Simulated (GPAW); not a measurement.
## Collinear magnetic orders of Mn3ZnC with GPAW

A self-consistent run ends on one state, which hangs on the start. Several orders of Mn3ZnC are started in GPAW and their energies compared.

Main program and level: GPAW 26.7.0; PBE; plane waves with GPAW's PAW setups, scalar-relativistic.

### 1. The structure

Symmetry: Pm-3m, No. 221, cubic system. Conventional cell: a = 3.876 Å, b = 3.876 Å, c = 3.876 Å, α = 90.00°, β = 90.00°, γ = 90.00°. Mn has 2 C at 1.94 Å and 8 Mn at 2.74 Å and 4 Zn at 2.74 Å nearest. Nearest to Zn lie 12 Mn at 2.74 Å. Nearest to C lie 6 Mn at 1.94 Å. Farther neighbours are not listed.

As a file:

```cif
data_structure
_symmetry_space_group_name_H-M 'Pm-3m'
_symmetry_Int_Tables_number 221
_cell_length_a 3.8755
_cell_length_b 3.8755
_cell_length_c 3.8755
_cell_angle_alpha 90.000
_cell_angle_beta 90.000
_cell_angle_gamma 90.000
_cell_volume 58.21
loop_
_atom_site_label
_atom_site_type_symbol
_atom_site_symmetry_multiplicity
_atom_site_Wyckoff_symbol
_atom_site_fract_x
_atom_site_fract_y
_atom_site_fract_z
_atom_site_occupancy
Mn1 Mn 3 c 0.00000 0.50000 0.50000 1
Zn1 Zn 1 a 0.00000 0.00000 0.00000 1
C1 C 1 b 0.50000 0.50000 0.50000 1
```

The cell comes from a database of computed structures and need not be the stable phase.

### 2. Run 1 (ferro +++)

Parallel moments need no larger cell; this start tests for a ferromagnetic state only.

Contents of order1.py:

```python
import json
import numpy as np
from ase import Atoms
from ase.parallel import paropen, parprint
from gpaw import GPAW

atoms = Atoms(['Mn', 'Mn', 'Mn', 'Zn', 'C'],
    cell=[[3.875537, 0.0, 0.0],
         [0.0, 3.875537, 0.0],
         [0.0, 0.0, 3.875537]],
    scaled_positions=[[0.0, 0.5, 0.5],
         [0.5, 0.5, 0.0],
         [0.5, 0.0, 0.5],
         [0.0, 0.0, 0.0],
         [0.5, 0.5, 0.5]],
    pbc=True,
    magmoms=[3.5, 3.5, 3.5, 0.0, 0.0])
atoms.calc = GPAW(mode={'name': 'pw', 'ecut': 700},
    xc='PBE',
    kpts={'size': (8, 8, 8), 'gamma': True},
    occupations={'name': 'fermi-dirac', 'width': 0.05},
    convergence={'density': 1e-05, 'energy': 1e-05},
    maxiter=200,
    symmetry={'tolerance': 1e-4},
    txt='order1.txt')
e = atoms.get_potential_energy(force_consistent=True)
res = {'free_energy': e, 'energy_sigma0': atoms.get_potential_energy(), 'fermi_energy': atoms.calc.get_fermi_level()}
res['moments'] = atoms.get_magnetic_moments().tolist()
res['total'] = atoms.get_magnetic_moment()
parprint('site moments (muB):', np.round(res['moments'], 3))
parprint(f"total moment: {res['total']:.3f} muB")
parprint(f'free energy: {e:.6f} eV')
atoms.calc.write('order1.gpw')
with paropen('results.json', 'w') as f:
    json.dump(res, f)
```

On the command line:

```
$ OMP_NUM_THREADS=1 mpirun -n 4 gpaw python order1.py > order1.log
```

Output:

```text
site moments (muB): [ 2.328  2.328  2.328 -0.091 -0.105]
total moment: 6.908 muB
free energy: -39.558015 eV

--- order1.txt ---
Input parameters:
  mode=PW(ecut=700),
  convergence={'density': 1e-05, 'energy': 1e-05},
  kpts=MonkhorstPack(size=(8, 8, 8), gamma=True),
  maxiter=200,
  occupations=Occupations(name='fermi-dirac', width=0.05),
  symmetry=Symmetry(tolerance=0.0001),
  xc=XC(name='PBE')

Diagonalizing LCAO Hamiltonian
Converting LCAO to pw mode
   .---------.
  /|         |
 * |         |
 |Mn   C     |
 | |         |
 | .--Mn-----.
 |/    Mn   /
 Zn--------*

Atoms  # Å, Bohr magnetons
|   | symbol |        x |        y |        z |    initial magnetic moments |
|---|--------|----------|----------|----------|-----------------------------|
| 0 |     Mn | 0.000000 | 1.937769 | 1.937769 | ( 0.0000,  0.0000,  3.5000) |
| 1 |     Mn | 1.937769 | 1.937769 | 0.000000 | ( 0.0000,  0.0000,  3.5000) |
| 2 |     Mn | 1.937769 | 0.000000 | 1.937769 | ( 0.0000,  0.0000,  3.5000) |
| 3 |     Zn | 0.000000 | 0.000000 | 0.000000 | ( 0.0000,  0.0000,  0.0000) |
| 4 |      C | 1.937769 | 1.937769 | 1.937769 | ( 0.0000,  0.0000,  0.0000) |

Unit cell  # Å
| periodic |        x |        y |        z |  lengths |    angles |
|----------|----------|----------|----------|----------|-----------|
|      yes | 3.875537 | 0.000000 | 0.000000 | 3.875537 | 90.000000 |
|      yes | 0.000000 | 3.875537 | 0.000000 | 3.875537 | 90.000000 |
|      yes | 0.000000 | 0.000000 | 3.875537 | 3.875537 | 90.000000 |

Number of symmetries: 48

BZ-sampling:
  Number of BZ points: 512
  Number of IBZ points: 35

  Monkhorst-Pack size: [8, 8, 8]
  Monkhorst-Pack shift: [0.0625, 0.0625, 0.0625]

K-points  # in reciprocal-cell coordinates
|     |                                coordinates |     weight |
|-----|--------------------------------------------|------------|
|   0 | (  0.00000000,   0.00000000,   0.00000000) | 0.00195312 |
|   1 | (  0.12500000,   0.00000000,   0.00000000) | 0.01171875 |
|   2 | (  0.12500000,   0.12500000,   0.00000000) | 0.02343750 |
|   3 | (  0.12500000,   0.12500000,   0.12500000) | 0.01562500 |
|   4 | (  0.25000000,   0.00000000,   0.00000000) | 0.01171875 |
|   5 | (  0.25000000,   0.12500000,   0.00000000) | 0.04687500 |
|   6 | (  0.25000000,   0.12500000,   0.12500000) | 0.04687500 |
|   7 | (  0.25000000,   0.25000000,   0.00000000) | 0.02343750 |
|   8 | (  0.25000000,   0.25000000,   0.12500000) | 0.04687500 |
|   9 | (  0.25000000,   0.25000000,   0.25000000) | 0.01562500 |
| ... |                                            |            |
|  34 | (  0.50000000,   0.50000000,   0.50000000) | 0.00195312 |

Plane wave coefficients: 2469
Cutoff: 700.0 eV

Spin-components: 2 (collinear spins)
Bands:           47
Projectors:      29
Spin-degeneracy: 1
Datatype:        complex128

Parallelization:
  kpt:    4
  domain: 1
  band:   1

Density:
  Valence electrons: 61.0
  Components: 2
  Grid points: [24 24 24]
  Charge: 0.0  # |e|

Potential:
  Grid points: [24 24 24]

species:
  Mn:
    name:    Manganese
    Z:       25.0
    valence: 15
    core:    10
    charge:  0.0  # [|e|]
    compensation charges:
      type: gauss
      rc: 0.38  # [Å]
      lmax: 2
    cutoffs:
      filter: 2.14  # [Å]
      core: 0.86  # [Å]
    projectors
    | kind |    occ | energy [eV] | rcut [Å] |
    |------|--------|-------------|----------|
    |   3s |  2.000 |     -85.859 |    1.275 |
    |   4s |  2.000 |      -5.106 |    1.275 |
    |   3p |  6.000 |     -54.597 |    1.281 |
    |   4p |  0.000 |      -1.371 |    1.281 |
    |   3d |  5.000 |      -6.771 |    1.138 |
    |    d |        |      20.441 |    1.138 |

    Using partial waves for Mn as LCAO basis

  Zn:
    name:    Zinc
    Z:       30.0
    valence: 12
    core:    18
    charge:  0.0  # [|e|]
    compensation charges:
      type: gauss
      rc: 0.37  # [Å]
      lmax: 2
    cutoffs:
      filter: 2.14  # [Å]
      core: 2.28  # [Å]
    projectors
    | kind |    occ | energy [eV] | rcut [Å] |
    |------|--------|-------------|----------|
    |   4s |  2.000 |      -5.977 |    1.286 |
    |   4p |  0.000 |      -1.117 |    1.270 |
    |   3d | 10.000 |     -10.142 |    1.180 |
    |    s |        |      21.234 |    1.286 |
    |    p |        |      26.095 |    1.270 |
    |    d |        |      17.070 |    1.180 |

    Using partial waves for Zn as LCAO basis

  C:
    name:    Carbon
    Z:       6.0
    valence: 4
    core:    2
    charge:  0.0  # [|e|]
    compensation charges:
      type: gauss
      rc: 0.20  # [Å]
      lmax: 2
    cutoffs:
      filter: 1.14  # [Å]
      core: 1.14  # [Å]
    projectors
    | kind |    occ | energy [eV] | rcut [Å] |
    |------|--------|-------------|----------|
    |   2s |  2.000 |     -13.751 |    0.635 |
    |   2p |  2.000 |      -5.284 |    0.635 |
    |    s |        |      13.461 |    0.635 |
    |    p |        |      21.927 |    0.635 |
    |    d |        |       0.000 |    0.635 |

    Using partial waves for C as LCAO basis

Reference energy: -144431.218987  # eV

eigensolver:
  PPCG
  Converge bands: occupied
  niter=2

density mixing:
  MSR1-Mixer
  Pratt-step length: 0.05
  Maximum mixing coefficient: 0.75
  Old densities: 10
  SVD Regularization: 0.005
  Good broyden scale: 1.0
  Trust region scale: 1.0
  Backstep threshold: 4.0
  History deletion threshold: 6.0
  Fourier metric: weight=20.0, sigma=0.015

occupation numbers:
  Fermi-Dirac:
    width: 0.0500  # eV

poisson solver:
  ecut: 5600.0  # eV

xc functional:
  name: PBE with 2 nearest neighbor stencil

convergence criteria:
- Maximum integral of absolute [dens]ity change: 1e-05 electrons / valence electron
- Maximum [total energy] change in last 3 cyles: 1e-05 eV / valence electron
- Maximum integral of absolute [eigenst]ate change: 4e-08 eV^2 / valence electron
maximum number of iterations: 200

SCF iterations
|iter     |      energy | eigst |  dens |  magmom |
|---------|-------------|-------|-------|---------|
|iter:   1|       0s |  -41.876149 | +0.58 |       | +10.5159|
|iter:   2|       4s |  -40.917744 | -1.35 | -1.10 | +10.4215|
|iter:   3|       8s |  -39.655147 | -1.02 | -1.14 |  +9.2206|
|iter:   4|      11s |  -39.369861 | -1.56 | -1.25 |  +8.7647|
|iter:   5|      15s |  -39.487443 | -2.45 | -1.48 |  +8.0057|
|iter:   6|      19s |  -39.544200 | -2.66 | -1.73 |  +7.0337|
|iter:   7|      22s |  -39.546276 | -3.70 | -2.40 |  +6.9550|
|iter:   8|      26s |  -39.547226 | -4.33 | -2.58 |  +6.9324|
|iter:   9|      30s |  -39.547226 | -4.88 | -2.90 |  +6.9048|
|iter:  10|      34s |  -39.547203c| -5.53 | -3.31 |  +6.9057|
|iter:  11|      37s |  -39.547214c| -6.77 | -4.12 |  +6.9078|
|iter:  12|      41s |  -39.547212c| -7.44c| -4.61 |  +6.9078|
|iter:  13|      43s |  -39.547211c| -8.23c| -5.19c|  +6.9076|

Converged in 13 steps
Energy contributions relative to reference atoms: (reference = -144431.218987)

Energy contributions:
  Kinetic:          14.935659
  Coulomb:         -12.256239
  Zero:              0.525558
  External:          0.000000
  Xc:              -42.741385
  Entropy:          -0.021608
  Spinorbit:         0.000000
  ----------------------------
  Free energy:     -39.558015
  Extrapolated:    -39.547211

dipole moment: (-16.206216, -16.206216, -16.206216)  # |e|*Ang

Total magnetic moment: (0.000000, 0.000000, 6.907552)

Local magnetic moments
|        x |        y |         z |
|----------|----------|-----------|
| 0.000000 | 0.000000 |  2.328140 |  # Mn   0
| 0.000000 | 0.000000 |  2.328140 |  # Mn   1
| 0.000000 | 0.000000 |  2.328140 |  # Mn   2
| 0.000000 | 0.000000 | -0.091379 |  # Zn   3
| 0.000000 | 0.000000 | -0.105399 |  # C    4

Fermi level: 8.661
Eigenvalues  # (at kpt = [0.000, 0.000, 0.000])
| band index |      eig [eV] | occ [0-1] |      eig [eV] | occ [0-1] |
|------------|---------------|-----------|---------------|-----------|
|          0 |       -71.700 |     1.000 |       -69.088 |     1.000 |
|        ... |               |           |               |           |
|         22 |         5.666 |     1.000 |         6.948 |     1.000 |
|         23 |         5.666 |     1.000 |         6.948 |     1.000 |
|         24 |         5.666 |     1.000 |         6.948 |     1.000 |
|         25 |         5.784 |     1.000 |         7.463 |     1.000 |
|         26 |         5.784 |     1.000 |         7.463 |     1.000 |
|         27 |         7.433 |     1.000 |         9.815 |     0.000 |
|         28 |         7.433 |     1.000 |         9.815 |     0.000 |
|         29 |         7.433 |     1.000 |         9.991 |     0.000 |
|         30 |         7.555 |     1.000 |         9.991 |     0.000 |
|         31 |         7.555 |     1.000 |         9.991 |     0.000 |
|         32 |         8.524 |     0.939 |        10.946 |     0.000 |
|         33 |         8.691 |     0.351 |        10.946 |     0.000 |
|         34 |         8.691 |     0.351 |        10.946 |     0.000 |
|         35 |         8.691 |     0.351 |        11.114 |     0.000 |
|         36 |        12.348 |     0.000 |        12.758 |     0.000 |
|         37 |        12.833 |     0.000 |        12.758 |     0.000 |
|        ... |               |           |               |           |
|         46 |        24.864 |     0.000 |        24.987 |     0.000 |

No gap
No difference between direct/indirect transitions
```

It took 54 s on 4 MPI ranks of Arm Neoverse V1, shared host; peak memory 0.95 GiB.

Spin moment in the augmentation sphere by atom:

```
atom  spin moment in the augmentation sphere (μB)
 Mn1                                         2.33
 Mn2                                         2.33
 Mn3                                         2.33
 Zn4                                        -0.09
  C5                                        -0.11
```

Numbers from this step:

```yaml
magnetization: 6.908 μB
final_state: ferromagnetic
```

After 13 cycles the largest moment stands at 2.33 μB.

(Continued in part 2 of 3.)

[Logs and program files are shortened in this print: banners, set-up blocks, solver, clock and traceback lines can be left out without a mark of their own.]

[Logs are printed without paths, hosts, clocks, repeated set-up lines and the standing remarks that a program may print on its own settings, such as how far it seeks lower states.]

[Hosts, paths, dates, database ids (printed as entryN), source tags and the programs' standing remarks are cut or masked in the printed files.]

[Where a cell is said to come from a database of computed structures, the database is the Materials Project.]
